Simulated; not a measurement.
# Tuning the hybrid under G0W0: SiO2 (Stishovite)

How do the start's gap and the G0W0 gap of SiO2 (Stishovite) follow the exact-exchange fraction?

Calculated with an electronic-structure code; G0W0 on a series of starts, plane waves, PAW.

This is a report of a sequence of runs, with most program output left out.

In doubt: masses and optical values from hybrid runs of this build are listed as unsure, which bears on the screening that GW takes from such a start.

### 1. Starting point

The structure is tetragonal, space group P4_2/mnm (No. 136). Conventional cell: a = 4.177 Å, b = 4.177 Å, c = 2.665 Å, α = 90.00°, β = 90.00°, γ = 90.00°. Si has 6 O at 1.76 to 1.81 Å nearest. O has 3 Si at 1.76 to 1.81 Å nearest. Farther neighbours and most contacts between anions are not listed.

The cell and positions come from the Crystallography Open Database and are kept as given unless a step says otherwise.

### 2. Start PBE

G0W0 replaces the xc potential by the self-energy, built once from these orbitals. Only a window of levels is corrected, while the sums run over the empty bands that the input names. This step takes PAW set soft_1 files.

This step: G0W0 on PBE, plane waves, PAW; PAW set soft_1.

input.yaml

```yaml
crystal:
  lattice:
    - [4.1773, 0.0, 0.0]
    - [0.0, 4.1773, 0.0]
    - [0.0, 0.0, 2.6652]
  atoms:
    - { symbol: Si, position: [0.0, 0.0, 0.0] }
    - { symbol: Si, position: [0.5, 0.5, 0.5] }
    - { symbol: O, position: [0.3059, 0.3059, 0.0] }
    - { symbol: O, position: [0.1941, 0.8059, 0.5] }
    - { symbol: O, position: [0.6941, 0.6941, 0.0] }
    - { symbol: O, position: [0.8059, 0.1941, 0.5] }
kpoints:
  mp_grid: { grid: [4, 4, 6] }
hamiltonian:
  xc: pbe
  pseudopotentials: { kind: paw, paw: { folder: soft_1 } }
scf:
  occupations: { method: fixed }
gw:
  n_empty_bands: 194
  ecut_chi: 150.0
  qp_bands: [v2, c2]
  qp_kpoints: band_edges
  screening: { model: contour_deformation }
```

Started as:

```bash
$ dft run input.yaml --threads 3 --pin off --max-ram 92160MiB --backend cuda --events-out ev --progress --plain --runs-dir out --devices 1 --max-vram 13GiB
```

Wall time 25 s (1 × NVIDIA H100 80GB HBM3 (shared by 6 runs) with 3 threads of AMD EPYC 7R13 (Zen 3), shared host); peak memory 1.2 GiB; 40 s of CPU time.

Numbers from this step:

```
bands summed                                 : 210
RPA ε∞ on this mesh (eigenvalues)            : 3.221, 3.221, 3.388
plane waves in the screening matrix          : 189
q-points in the mesh                         : 96
G0W0 gap on the mesh                         : 8.506 eV
k of the valence top                         : 0, 0, 0
k of the conduction bottom                   : 0, 0, 0
starting gap on the mesh                     : 5.643 eV
Z at the valence top                         : 0.8121
Z at the conduction bottom                   : 0.8459
least direct G0W0 gap on the computed points : 8.506 eV
```

The gap on the mesh goes from 5.64 eV to 8.51 eV, a correction of +2.86 eV. Between the two edge states, bare exchange in place of the xc potential would open the gap by 11.98 eV, and correlation takes back 9.12 eV.

### 3. Start PBE with 10 % exact exchange

The share of exact exchange in the start is moved, to follow start and result together. These starts are built on PBE, whatever the semilocal base run was.

This step: G0W0 on PBE (exact-exchange fraction 0.1), plane waves, PAW; PAW set soft_1.

input.yaml: that of step 2 with these lines changed.

```diff
@@ -15,3 +15,3 @@
 hamiltonian:
-  xc: pbe
+  xc: { exchange: pbe, correlation: pbe, exx: { coeff: 0.1 } }
   pseudopotentials: { kind: paw, paw: { folder: soft_1 } }
```

Elapsed: 51 s, on 1 × NVIDIA H100 80GB HBM3 (shared by 6 runs) with 3 threads; peak memory 1.5 GiB.

Numbers from this step:

* bands summed: 210
* RPA ε∞ on this mesh (eigenvalues): 3.010, 3.010, 3.162
* plane waves in the screening matrix: 189
* q-points in the mesh: 96
* G0W0 gap on the mesh: 8.934 eV
* k of the valence top: 0, 0, 0
* k of the conduction bottom: 0, 0, 0
* starting gap on the mesh: 6.782 eV
* Z at the valence top: 0.8247
* Z at the conduction bottom: 0.8566
* least direct G0W0 gap on the computed points: 8.934 eV

Against the run with 4×4×6 mesh, 194 empty bands, screening to 150 eV, PAW set soft_1 files on PBE, the gap moves by +0.43 eV, while the start moved by +1.14 eV.

### 4. Start PBE with 20 % exact exchange

This step: G0W0 on PBE (exact-exchange fraction 0.2), plane waves, PAW; PAW set soft_1.

input.yaml: that of step 3 with these lines changed.

```diff
@@ -15,3 +15,3 @@
 hamiltonian:
-  xc: { exchange: pbe, correlation: pbe, exx: { coeff: 0.1 } }
+  xc: { exchange: pbe, correlation: pbe, exx: { coeff: 0.2 } }
   pseudopotentials: { kind: paw, paw: { folder: soft_1 } }
```

Wall time 59 s (1 × NVIDIA H100 80GB HBM3 (shared by 6 runs) with 3 threads); peak memory 1.5 GiB; 58 s of CPU time.

Numbers from this step:

| Item | Value |
| --- | --- |
| bands summed | 210 |
| RPA ε∞ on this mesh (eigenvalues) | 2.833, 2.833, 2.973 |
| plane waves in the screening matrix | 189 |
| G0W0 gap on the mesh | 9.331 eV |
| k of the valence top | 0, 0, 0 |
| k of the conduction bottom | 0, 0, 0 |
| starting gap on the mesh | 7.939 eV |
| least direct G0W0 gap on the computed points | 9.331 eV |

Against the run with 4×4×6 mesh, 194 empty bands, screening to 150 eV, PAW set soft_1 files on PBE with 10 % exact exchange, the gap moves by +0.40 eV, while the start moved by +1.16 eV.

### 5. Start PBE with 35 % exact exchange

This step: G0W0 on PBE (exact-exchange fraction 0.35), plane waves, PAW; PAW set soft_1.

input.yaml: that of step 4 with these lines changed.

```diff
@@ -15,3 +15,3 @@
 hamiltonian:
-  xc: { exchange: pbe, correlation: pbe, exx: { coeff: 0.2 } }
+  xc: { exchange: pbe, correlation: pbe, exx: { coeff: 0.35 } }
   pseudopotentials: { kind: paw, paw: { folder: soft_1 } }
```

Run time: 76 s. Hardware: 1 × NVIDIA H100 80GB HBM3 (shared by 6 runs) with 3 threads; peak memory 1.5 GiB.

Numbers from this step:

| Item | Value |
| --- | --- |
| bands summed | 210 |
| RPA ε∞ on this mesh (eigenvalues) | 2.618, 2.618, 2.741 |
| plane waves in the screening matrix | 189 |
| G0W0 gap on the mesh | 9.877 eV |
| k of the valence top | 0, 0, 0 |
| k of the conduction bottom | 0, 0, 0 |
| starting gap on the mesh | 9.705 eV |
| least direct G0W0 gap on the computed points | 9.877 eV |

Against the run with 4×4×6 mesh, 194 empty bands, screening to 150 eV, PAW set soft_1 files on PBE with 20 % exact exchange, the gap moves by +0.55 eV, while the start moved by +1.77 eV.

### 6. Start PBE with 40 % exact exchange

This step: G0W0 on PBE (exact-exchange fraction 0.4), plane waves, PAW; PAW set soft_1.

input.yaml: that of step 5 with these lines changed.

```diff
@@ -15,3 +15,3 @@
 hamiltonian:
-  xc: { exchange: pbe, correlation: pbe, exx: { coeff: 0.35 } }
+  xc: { exchange: pbe, correlation: pbe, exx: { coeff: 0.4 } }
   pseudopotentials: { kind: paw, paw: { folder: soft_1 } }
```

Wall time 59 s (1 × NVIDIA H100 80GB HBM3 (shared by 6 runs) with 3 threads); peak memory 1.5 GiB; 63 s of CPU time.

This step gave:

| Item | Value |
| --- | --- |
| bands summed | 210 |
| RPA ε∞ on this mesh (eigenvalues) | 2.557, 2.557, 2.674 |
| plane waves in the screening matrix | 189 |
| G0W0 gap on the mesh | 10.05 eV |
| k of the valence top | 0, 0, 0 |
| k of the conduction bottom | 0, 0, 0 |
| starting gap on the mesh | 10.30 eV |
| least direct G0W0 gap on the computed points | 10.05 eV |

Against the run with 4×4×6 mesh, 194 empty bands, screening to 150 eV, PAW set soft_1 files on PBE with 35 % exact exchange, the gap moves by +0.17 eV, while the start moved by +0.60 eV.

### 7. Start PBE with 50 % exact exchange

This step: G0W0 on PBE (exact-exchange fraction 0.5), plane waves, PAW; PAW set soft_1.

input.yaml: that of step 6 with these lines changed.

```diff
@@ -15,3 +15,3 @@
 hamiltonian:
-  xc: { exchange: pbe, correlation: pbe, exx: { coeff: 0.4 } }
+  xc: { exchange: pbe, correlation: pbe, exx: { coeff: 0.5 } }
   pseudopotentials: { kind: paw, paw: { folder: soft_1 } }
```

Elapsed: 50 s, on 1 × NVIDIA H100 80GB HBM3 (shared by 6 runs) with 3 threads; peak memory 1.5 GiB.

This step gave:

```yaml
bands_summed: 210
rpa_eps_infinity_on_this_mesh_eigenvalues: 2.446, 2.446, 2.554
plane_waves_in_the_screening_matrix: 189
g0w0_gap_on_the_mesh: 10.37 eV
k_of_the_valence_top: 0, 0, 0
k_of_the_conduction_bottom: 0, 0, 0
starting_gap_on_the_mesh: 11.50 eV
least_direct_g0w0_gap_on_the_computed_points: 10.37 eV
```

Against the run with 4×4×6 mesh, 194 empty bands, screening to 150 eV, PAW set soft_1 files on PBE with 40 % exact exchange, the gap moves by +0.32 eV, while the start moved by +1.20 eV.

### 8. Start Hartree-Fock

This step: G0W0 on Hartree-Fock, plane waves, PAW; PAW set soft_1.

input.yaml: that of step 7 with these lines changed.

```diff
@@ -15,3 +15,3 @@
 hamiltonian:
-  xc: { exchange: pbe, correlation: pbe, exx: { coeff: 0.5 } }
+  xc: hf
   pseudopotentials: { kind: paw, paw: { folder: soft_1 } }
```

The job ended after 45 s (1 × NVIDIA H100 80GB HBM3 (shared by 6 runs) with 3 threads; peak memory 1.5 GiB).

This step gave:

```
bands summed                                 : 210
RPA ε∞ on this mesh (eigenvalues)            : 2.027, 2.027, 2.102
plane waves in the screening matrix          : 189
G0W0 gap on the mesh                         : 11.70 eV
k of the valence top                         : 0, 0, 0
k of the conduction bottom                   : 0, 0, 0
starting gap on the mesh                     : 18.01 eV
least direct G0W0 gap on the computed points : 11.70 eV
```

Against the run with 4×4×6 mesh, 194 empty bands, screening to 150 eV, PAW set soft_1 files on PBE with 50 % exact exchange, the gap moves by +1.33 eV, while the start moved by +6.51 eV.

### 9. The series

All with 4×4×6 mesh, 194 empty bands, screening to 150 eV, PAW set soft_1 files. The hybrids mix exact exchange into PBE; the row at zero is PBE, and that at one is Hartree-Fock, without correlation. Times are wall times on 1 × NVIDIA H100 80GB HBM3 (shared by 6 runs) with 3 threads of AMD EPYC 7R13 (Zen 3), shared host, good to a factor of about two.

| exact-exchange fraction | starting gap (eV) | G0W0 gap (eV) | shift (eV) | mean RPA ε∞ | time |
| --- | --- | --- | --- | --- | --- |
| 0 | 5.64 | 8.51 | +2.86 | 3.28 | 25 s |
| 0.1 | 6.78 | 8.93 | +2.15 | 3.06 | 51 s |
| 0.2 | 7.94 | 9.33 | +1.39 | 2.88 | 59 s |
| 0.35 | 9.70 | 9.88 | +0.17 | 2.66 | 76 s |
| 0.4 | 10.30 | 10.05 | −0.25 | 2.60 | 59 s |
| 0.5 | 11.50 | 10.37 | −1.13 | 2.48 | 50 s |
| 1 | 18.01 | 11.70 | −6.31 | 2.05 | 45 s |

How the two edges are built up, in eV (the quasiparticle level is the starting level plus Σx plus Σc less Vxc):

| run | edge | start | Σx | Σc | Vxc | Z | QP |
| --- | --- | --- | --- | --- | --- | --- | --- |
| PBE | valence top | 10.57 | -28.27 | 4.72 | -22.28 | 0.81 | 9.29 |
| PBE | conduction bottom | 16.21 | -13.86 | -4.41 | -19.85 | 0.85 | 17.80 |
| Hartree-Fock | valence top | 4.64 | -28.36 | 3.11 | -28.35 | 0.90 | 7.74 |
| Hartree-Fock | conduction bottom | 22.65 | -12.50 | -3.23 | -12.52 | 0.92 | 19.44 |

For a hybrid start, Vxc holds its share of exact exchange.

### 10. Summary of results

| Item | Value |
| --- | --- |
| PBE | start 5.64 eV, G0W0 8.51 eV |
| PBE with 10 % exact exchange | start 6.78 eV, G0W0 8.93 eV |
| PBE with 20 % exact exchange | start 7.94 eV, G0W0 9.33 eV |
| PBE with 35 % exact exchange | start 9.70 eV, G0W0 9.88 eV |
| PBE with 40 % exact exchange | start 10.30 eV, G0W0 10.05 eV |
| PBE with 50 % exact exchange | start 11.50 eV, G0W0 10.37 eV |
| Hartree-Fock | start 18.01 eV, G0W0 11.70 eV |
| known limits | not at the basis limit; coarse k mesh |

What this shows: From 0 to 1 the starting gap changes by +12.37 eV and the G0W0 gap by +3.19 eV, while the mean ε∞ goes from 3.28 to 2.05. The correction changes sign near 0.37, where start and G0W0 agree at about 9.94 eV; one over ε∞ there is 0.38. Bands and cutoff are finite, so the gap is not at the basis limit. The miss can reach some tenths of an eV and take either sign; the mesh is an error of its own. The 4×4×6 mesh is coarse for this cell (its supercell is 16 Å along the shortest edge). The RPA ε∞ on it, from the PBE start, is 3.22 and 3.39; such meshes misread the long-range screening, most where the gap is narrow. The program warns that the mesh is coarse for exact exchange, which bears on the hybrid start's gap.

[Paths, hosts, dates, memory and timing lines, banners, echoed tables and standing remarks are left out of the program output.]

[Logs are printed without paths, hosts, clocks, repeated set-up lines and the standing remarks that a program may print on its own settings, such as how far it seeks lower states.]

[Runs of the session that timed out or met a known fault of the program may be left out.]

[Cells called generated may have been cut or substituted from an entry of the Crystallography Open Database or the Materials Project.]

[Hosts, paths, dates, database ids (printed as entryN), source tags and the programs' standing remarks are cut or masked in the printed files.]
